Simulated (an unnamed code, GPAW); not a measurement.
**Accuracy in the optics of BaCd2N2 (model structure)**

Settings are changed, step by step, from a base run on BaCd2N2 (model structure). The structure is a model built here, which may or may not match a known phase. It was built so: All P replaced by N and Sr replaced by Ba in the P-3m1 structure of SrCd2P2. The cell is first relaxed with the unnamed code.

Main program and level: GPAW 26.7.0; DFT, PBE, plane-wave PAW (GPAW data sets), scalar-relativistic, RPA, optical limit.

## 1. The starting structure

The structure is trigonal, space group P-3m1 (No. 164). The conventional cell has a = 4.067 Å, b = 4.067 Å, c = 6.821 Å, α = 90.00°, β = 90.00°, γ = 120.00°. Ba has 6 N at 2.92 Å nearest. Nearest to Cd lie 4 N at 2.47 to 2.60 Å. N has 4 Cd at 2.47 to 2.60 Å and 3 Ba at 2.92 Å nearest. All P replaced by N and Sr replaced by Ba in the P-3m1 structure of SrCd2P2. Farther neighbours and most contacts between anions are not listed.

## 2. Relaxation

Spectra hang on bond lengths, so the cell is first brought to its minimum.

This step: DFT, PBE, plane-wave PAW, default files, scalar-relativistic, relaxation (unnamed code).

Contents of input.yaml:

```yaml
crystal:
  lattice:
    - [4.06680251, 0.0, 0.0]
    - [-2.03340125, 3.52195428, 0.0]
    - [0.0, 0.0, 6.8206018]
  atoms:
    - { symbol: Ba, position: [0.0, 0.0, 0.0] }
    - { symbol: Cd, position: [0.66666667, 0.33333333, 0.36512872] }
    - { symbol: Cd, position: [0.33333333, 0.66666667, 0.63487128] }
    - { symbol: "N", position: [0.33333333, 0.66666667, 0.25432521] }
    - { symbol: "N", position: [0.66666667, 0.33333333, 0.74567479] }
kpoints:
  mp_grid: { grid: [6, 6, 4] }
scf:
  occupations: { method: fermi_dirac, width: 0.05 }
hamiltonian:
  xc: pbe
output:
  forces: true
  stress: true
relax:
  f_tol: 0.02
  max_steps: 50
  cell: {}
```

Command:

```
$ dft run input.yaml --threads 1 --pin off --max-ram 4096MiB --backend cpu --events-out ev --progress --plain --runs-dir out
```

Numbers of over 12 decimals in the logs are rounded to 6 here.

The program printed:

```text
Engine: dft, aarch64-unknown-linux-gnu
Pseudopotentials: kind: paw
Pseudopotential: Ba, paw, valence charge 10, recommended cutoff 420 eV (normal), Ba.paw
Pseudopotential: Cd, paw, valence charge 20, recommended cutoff 420 eV (normal), Cd.paw
Pseudopotential: N, paw, valence charge 5, recommended cutoff 420 eV (normal), N.paw
Functional definition: PBE
  parameter kappa = 0.804
[...]
cell:  # Å, volume = 91.7120 Å³
    - [3.917850, -2.781020112254389e-9, 0]
    - [-1.958925, 3.392958, 0]
    - [0, 0, 6.899215]
  atoms:
    - { symbol: Ba, position: [0, 0, -4.0852694014298653e-19] }
    - { symbol: Cd, position: [0.666667, 0.333333, 0.365608] }
    - { symbol: Cd, position: [0.333333, 0.666667, 0.634392] }
    - { symbol: N, position: [0.333333, 0.666667, 0.260168] }
    - { symbol: N, position: [0.666667, 0.333333, 0.739832] }
[key lines of the parts left out:]
SCF converged after 5 iterations
Free energy (F): -23225.975728 eV
Fermi energy:    11.455968 eV
P = ⅓ Tr σ = -0.0034 GPa (-0.034 kbar)
```

The job ended after 36 s (1 thread of Arm Neoverse V2, shared host; peak memory 0.4 GiB).

Step by step:

```csv
step,energy less that of the first step (eV),largest force component (eV/Å),pressure (GPa),volume (Å³)
1,0.0000,0.3111,-4.48,97.69
2,-0.0552,0.7012,3.94,88.29
3,-0.1325,0.0853,-0.59,92.59
4,-0.1381,0.0498,-0.03,91.92
5,-0.1389,0.0260,-0.09,91.91
6,-0.1392,0.0224,0.16,91.60
7,-0.1392,0.0018,0.00,91.81
8*,-0.1335,0.0022,-0.08,91.81
9,-0.1337,0.0009,0.00,91.71
10*,-0.1336,0.0008,0.00,91.71
```

Relaxation steps marked * repeat the geometry before them on a plane-wave basis chosen anew for their cell, so energy and pressure can jump there. Relaxation step 6 was tried and not accepted.

Forces are held to the 12 operations that the run works with; a distortion that breaks them can't arise in this run.

```csv
"conventional cell, symmetrised",before,after,change
a (Å),4.067,3.918,-3.7 %
b (Å),4.067,3.918,-3.7 %
c (Å),6.821,6.899,+1.2 %
volume (Å³/atom),19.54,18.34,-6.1 %
```

The atoms that moved most (Å, as changes of fractional coordinates times the final cell):

```csv
atom,dx,dy,dz,length
N5,0.000,0.000,-0.040,0.040
N4,0.000,0.000,0.040,0.040
```

The relaxed structure:

```cif
data_structure
_symmetry_space_group_name_H-M 'P 1'
_symmetry_Int_Tables_number 1
_cell_length_a 3.9179
_cell_length_b 3.9179
_cell_length_c 6.8992
_cell_angle_alpha 90.000
_cell_angle_beta 90.000
_cell_angle_gamma 120.000
_cell_volume 91.71
loop_
_atom_site_label
_atom_site_type_symbol
_atom_site_fract_x
_atom_site_fract_y
_atom_site_fract_z
_atom_site_occupancy
Ba1 Ba 0.00000 0.00000 0.00000 1
Cd2 Cd 0.66667 0.33333 0.36561 1
Cd3 Cd 0.33333 0.66667 0.63439 1
N4 N 0.33333 0.66667 0.26017 1
N5 N 0.66667 0.33333 0.73983 1
```

The relaxation ends with a largest force component of 8.5e-4 eV/Å and a pressure of 0.00 GPa.

## 3. Ground state

The self-consistent density comes first; it also tells whether there is a gap, which decides the occupations and the need for a Drude term.

This step: DFT, PBE, plane-wave PAW (GPAW data sets), scalar-relativistic, ground state (GPAW 26.7.0).

Contents of gs.py:

```python
from ase import Atoms
from ase.dft.bandgap import bandgap
from gpaw import GPAW, PW, FermiDirac

atoms = Atoms(['Ba', 'Cd', 'Cd', 'N', 'N'],
              cell=[[3.91785040, 0.00000000, 0.00000000],
                    [-1.95892520, 3.39295798, 0.00000000],
                    [0.00000000, 0.00000000, 6.89921483]],
              scaled_positions=[[0.00000000, 1.00000000, 1.00000000],
                                [0.66666667, 0.33333333, 0.36560809],
                                [0.33333333, 0.66666667, 0.63439191],
                                [0.33333333, 0.66666667, 0.26016828],
                                [0.66666667, 0.33333333, 0.73983172]],
              pbc=[True, True, True])
atoms.calc = GPAW(mode=PW(500), xc='PBE', kpts={'size': (7, 7, 4), 'gamma': True},
                  occupations=FermiDirac(0.05), maxiter=150, txt='gs.txt')
print('energy (eV)', atoms.get_potential_energy())
print('Fermi level (eV)', atoms.calc.get_fermi_level())
print('valence electrons', atoms.calc.get_number_of_electrons())
print('gap (eV)', bandgap(atoms.calc, output=None)[0])
print('direct gap (eV)', bandgap(atoms.calc, direct=True, output=None)[0])
atoms.calc.write('gs.gpw')
```

Command:

```
$ OMP_NUM_THREADS=1 python gs.py
```

The program printed:

```text
__  _  _
 | _ |_)|_||  |
 |__||  | ||/\| - 26.7.0

Versions:
  Python: 3.12.14
  ASE:    3.29.0
  Numpy:  2.5.5
  Scipy:  1.18.1
  Libxc:  7.0.0

Input parameters:
  mode=PW(ecut=500.0),
  kpts=MonkhorstPack(size=(7, 7, 4), gamma=True),
  maxiter=150,
  occupations=Occupations(name='fermi-dirac', width=0.05, fixmagmom=False),
  xc=XC(name='PBE')

Diagonalizing LCAO Hamiltonian
Converting LCAO to pw mode

         Ba

[...]
| band index |      eig [eV] | occ [0-2] |
|          0 |       -19.280 |     2.000 |
|        ... |               |           |
|         15 |         0.356 |     2.000 |
|         16 |         3.203 |     2.000 |
[...]
|         29 |        13.343 |     0.000 |
|         30 |        16.307 |     0.000 |

No gap
No difference between direct/indirect transitions

--- standard output ---
energy (eV) -18.908659
Fermi level (eV) 7.528290
valence electrons 44.0
gap (eV) 0.0
direct gap (eV) 0.0
[key lines of the parts left out:]
Converged in 10 steps
Free energy:     -18.909439
dipole moment: (-11.854830, -20.533167, -41.751985)  # |e|*Ang
```

This step gave:

- energy: -18.91 eV
- Fermi energy: 7.528 eV
- electrons: 44

There are states at the Fermi level within the smearing, so the occupations stay smeared and the carriers get a Drude term.

## 4. Bands for the response

The response needs many more empty bands than the density does.

This step: DFT, PBE, plane-wave PAW (GPAW data sets), scalar-relativistic, bands at fixed density (GPAW 26.7.0).

Contents of nscf.py:

```python
from ase.dft.bandgap import bandgap
from gpaw import GPAW, FermiDirac

calc = GPAW('gs.gpw').fixed_density(kpts={'size': (12, 12, 6), 'gamma': True}, nbands=59, convergence={'bands': 53},
                                    occupations=FermiDirac(0.05), txt='nscf.txt')
print('gap (eV)', bandgap(calc, output=None)[0])
print('direct gap (eV)', bandgap(calc, direct=True, output=None)[0])
print('top band over the Fermi level (eV)', min(calc.get_eigenvalues(kpt=k)[52] for k in range(len(calc.get_ibz_k_points()))) - calc.get_fermi_level())
calc.write('full.gpw', mode='all')
```

Command:

```
$ OMP_NUM_THREADS=1 python nscf.py
```

The program printed:

```text
Diagonalizing LCAO Hamiltonian
Converting LCAO to pw mode
convergence criteria:
- Maximum integral of absolute [eigenst]ate change: 4e-08 eV^2 / valence electron
maximum number of iterations: 150

SCF iterations
|iter     |      energy | eigst |  dens |
|iter:   1||             | +3.20 |       |
|iter:   2||             | +2.02 |       |
|iter:   3||             | +1.00 |       |
[...]
|iter:  12||             | -6.89 |       |
|iter:  13||             | -7.37 |       |
|iter:  14||             | -7.83c|       |
SCF steps: 14
  __  _  _
 | _ |_)|_||  |
 |__||  | ||/\| - 26.7.0

Versions:
  Python: 3.12.14
  ASE:    3.29.0
  Numpy:  2.5.5
  Scipy:  1.18.1
  Libxc:  7.0.0

Input parameters:
  mode=PW(ecut=500.0),
  convergence={'bands': 53},
  gpts=array([21, 21, 36]),
  kpts=MonkhorstPack(size=(12, 12, 6), gamma=True),
  maxiter=150,
  nbands=59,
  occupations=Occupations(name='fermi-dirac', width=0.05, fixmagmom=False),
  parallel={},
  xc=XC(name='PBE')

--- standard output ---
gap (eV) 0.0
direct gap (eV) 0.0
top band over the Fermi level (eV) 22.161943
```

## 5. Dielectric function, RPA

Transitions between filled and empty bands, summed over the zone, give the optical response, so mesh, band count and broadening shape it.

The induced potential is part of this response.

This step: DFT, PBE, plane-wave PAW (GPAW data sets), scalar-relativistic, RPA, optical limit (GPAW 26.7.0).

Contents of df.py:

```python
from gpaw.response.df import DielectricFunction

df = DielectricFunction('full.gpw', frequencies={'type': 'nonlinear', 'domega0': 0.03, 'omega2': 8},
                        ecut=50,
                        eta=0.2,
                        nbands=53,
                        rate=0.2,
                        txt='df.txt')
for direction in ['x', 'z']:
    df.get_dielectric_function(xc='RPA', direction=direction, filename=f'df_{direction}.csv')
```

Command:

```
$ OMP_NUM_THREADS=1 python df.py
```

The program printed:

```text
Using integrator: PointIntegrator
NonLinearFrequencyDescriptor(from 0.000 to 51.823 eV, 470 points)
Nonperiodic BCs:  [False False False]
Using integrator: PointIntegrator
NonLinearFrequencyDescriptor(from 0.000 to 51.823 eV, 470 points)
Nonperiodic BCs:  [False False False]
Using integrator: PointIntegrator

Calculating chi0 body with:
    Ground state adapter containing:
    Number of spins: 1
    Number of kpoints: 864
    Number of irreducible kpoints: 242
    Number of completely occupied states: 18
    Number of partially occupied states: 23

[...]
Integral kind: spectral function wings

Calculating drude chi0 with:
    Number of frequency points:470
    Plasma frequency decay rate: 0.2 eV

    Ground state adapter containing:
    Number of spins: 1
    Number of kpoints: 864
    Number of irreducible kpoints: 242
    Number of completely occupied states: 18
    Number of partially occupied states: 23

Symmetries of q_c:
    Direct symmetries (Uq -> q): 4
    Indirect symmetries (TUq -> q): 0
In total 4 allowed symmetries.

242 groups of equivalent kpoints. 71.990741% reduction.

Integral kind: intraband
Plasma frequency:
[[0.24+0.j 0.  +0.j 0.  +0.j]
 [0.  +0.j 0.24+0.j 0.01-0.j]
 [0.  +0.j 0.01-0.j 0.29-0.j]]
```

Sum at mesh points, not converged in k. Table of Im ε by photon energy; read off at these points:

```csv
photon energy (eV),E ∥ x,E ∥ z
1.00,4.27,3.68
1.50,4.81,3.73
2.00,4.85,4.98
2.50,6.07,8.45
2.62,6.60,9.00
3.00,8.50,8.24
3.18,8.74,8.21
3.50,8.20,7.10
4.00,6.30,6.27
4.50,5.53,4.84
5.00,4.62,4.27
5.50,5.48,4.34
6.00,5.17,3.96
6.50,5.25,4.92
7.00,4.70,6.13
7.32,4.24,6.63
7.50,4.02,6.25
8.00,3.48,4.14
8.50,2.94,3.03
9.00,2.38,2.72
9.50,2.16,2.47
10.00,1.96,2.21
10.50,1.79,1.88
11.00,1.92,1.72
11.50,1.53,1.40
12.00,1.28,1.26
12.50,1.15,1.35
13.00,1.11,1.37
13.50,1.05,1.36
14.00,1.18,1.23
14.50,1.14,1.17
```

The Im ε (E ∥ x) has its highest peak at 3.18 eV.

## 6. Carrier damping, 0.01 eV

The carriers' scattering rate is a typed number in the Drude term.

df.py, as its differences from that of step 5:

```diff
@@ -6,5 +6,5 @@
                         nbands=53,
-                        rate=0.2,
+                        rate=0.01,
                         txt='df.txt')
-for direction in ['x', 'z']:
+for direction in ['x']:
     df.get_dielectric_function(xc='RPA', direction=direction, filename=f'df_{direction}.csv')
```

Command:

```
$ OMP_NUM_THREADS=1 python df.py
```

The program printed:

```text
Using integrator: PointIntegrator
NonLinearFrequencyDescriptor(from 0.000 to 51.823 eV, 470 points)
Nonperiodic BCs:  [False False False]
Using integrator: PointIntegrator
NonLinearFrequencyDescriptor(from 0.000 to 51.823 eV, 470 points)
Nonperiodic BCs:  [False False False]
Using integrator: PointIntegrator

Calculating chi0 body with:
    Ground state adapter containing:
    Number of spins: 1
    Number of kpoints: 864
    Number of irreducible kpoints: 242
    Number of completely occupied states: 18
    Number of partially occupied states: 23

[...]
Integral kind: spectral function wings

Calculating drude chi0 with:
    Number of frequency points:470
    Plasma frequency decay rate: 0.01 eV

    Ground state adapter containing:
    Number of spins: 1
    Number of kpoints: 864
    Number of irreducible kpoints: 242
    Number of completely occupied states: 18
    Number of partially occupied states: 23

Symmetries of q_c:
    Direct symmetries (Uq -> q): 4
    Indirect symmetries (TUq -> q): 0
In total 4 allowed symmetries.

242 groups of equivalent kpoints. 71.990741% reduction.

Integral kind: intraband
Plasma frequency:
[[0.24+0.j 0.  +0.j 0.  +0.j]
 [0.  +0.j 0.24+0.j 0.01-0.j]
 [0.  +0.j 0.01-0.j 0.29-0.j]]
```

The runs together. Im ε against photon energy; read off at these points:

```csv
photon energy (eV),base run,"carrier damping, 0.01 eV"
1.00,4.27,4.25
1.50,4.81,4.80
2.00,4.85,4.84
2.50,6.07,6.07
3.00,8.50,8.50
3.18,8.74,8.73
3.50,8.20,8.20
4.00,6.30,6.30
4.50,5.53,5.53
5.00,4.62,4.62
5.50,5.48,5.48
6.00,5.17,5.17
6.50,5.25,5.25
7.00,4.70,4.70
7.50,4.02,4.02
8.00,3.48,3.48
8.50,2.94,2.94
9.00,2.38,2.38
9.50,2.16,2.16
10.00,1.96,1.96
10.50,1.79,1.79
11.00,1.92,1.92
11.50,1.53,1.53
12.00,1.28,1.28
12.50,1.15,1.15
13.00,1.11,1.11
13.50,1.05,1.05
14.00,1.18,1.18
14.50,1.14,1.14
```

The Im ε (base run) has its highest peak at 3.18 eV.

## 7. Fewer bands

Against step 5, at the same geometry, the band count changes.

How many empty bands does the window need?

df.py, as its differences from that of step 6:

```diff
@@ -5,4 +5,4 @@
                         eta=0.2,
-                        nbands=53,
-                        rate=0.01,
+                        nbands=32,
+                        rate=0.2,
                         txt='df.txt')
```

Command:

```
$ OMP_NUM_THREADS=1 python df.py
```

The program printed:

```text
Using integrator: PointIntegrator
NonLinearFrequencyDescriptor(from 0.000 to 36.748 eV, 423 points)
Nonperiodic BCs:  [False False False]
Using integrator: PointIntegrator
NonLinearFrequencyDescriptor(from 0.000 to 36.748 eV, 423 points)
Nonperiodic BCs:  [False False False]
Using integrator: PointIntegrator

Calculating chi0 body with:
    Ground state adapter containing:
    Number of spins: 1
    Number of kpoints: 864
    Number of irreducible kpoints: 242
    Number of completely occupied states: 18
    Number of partially occupied states: 23

[...]
Integral kind: spectral function wings

Calculating drude chi0 with:
    Number of frequency points:423
    Plasma frequency decay rate: 0.2 eV

    Ground state adapter containing:
    Number of spins: 1
    Number of kpoints: 864
    Number of irreducible kpoints: 242
    Number of completely occupied states: 18
    Number of partially occupied states: 23

Symmetries of q_c:
    Direct symmetries (Uq -> q): 4
    Indirect symmetries (TUq -> q): 0
In total 4 allowed symmetries.

242 groups of equivalent kpoints. 71.990741% reduction.

Integral kind: intraband
Plasma frequency:
[[0.24+0.j 0.  +0.j 0.  +0.j]
 [0.  +0.j 0.24+0.j 0.01-0.j]
 [0.  +0.j 0.01-0.j 0.29-0.j]]
```

(Continued in part 2 of 2.)

[Machine, clock and banner lines and Python warnings are left out of the logs.]

[Logs are printed without paths, hosts, clocks, repeated set-up lines and the standing remarks that a program may print on its own settings, such as how far it seeks lower states.]

[Hosts, paths, dates, database ids (printed as entryN), source tags and the programs' standing remarks are cut or masked in the printed files.]
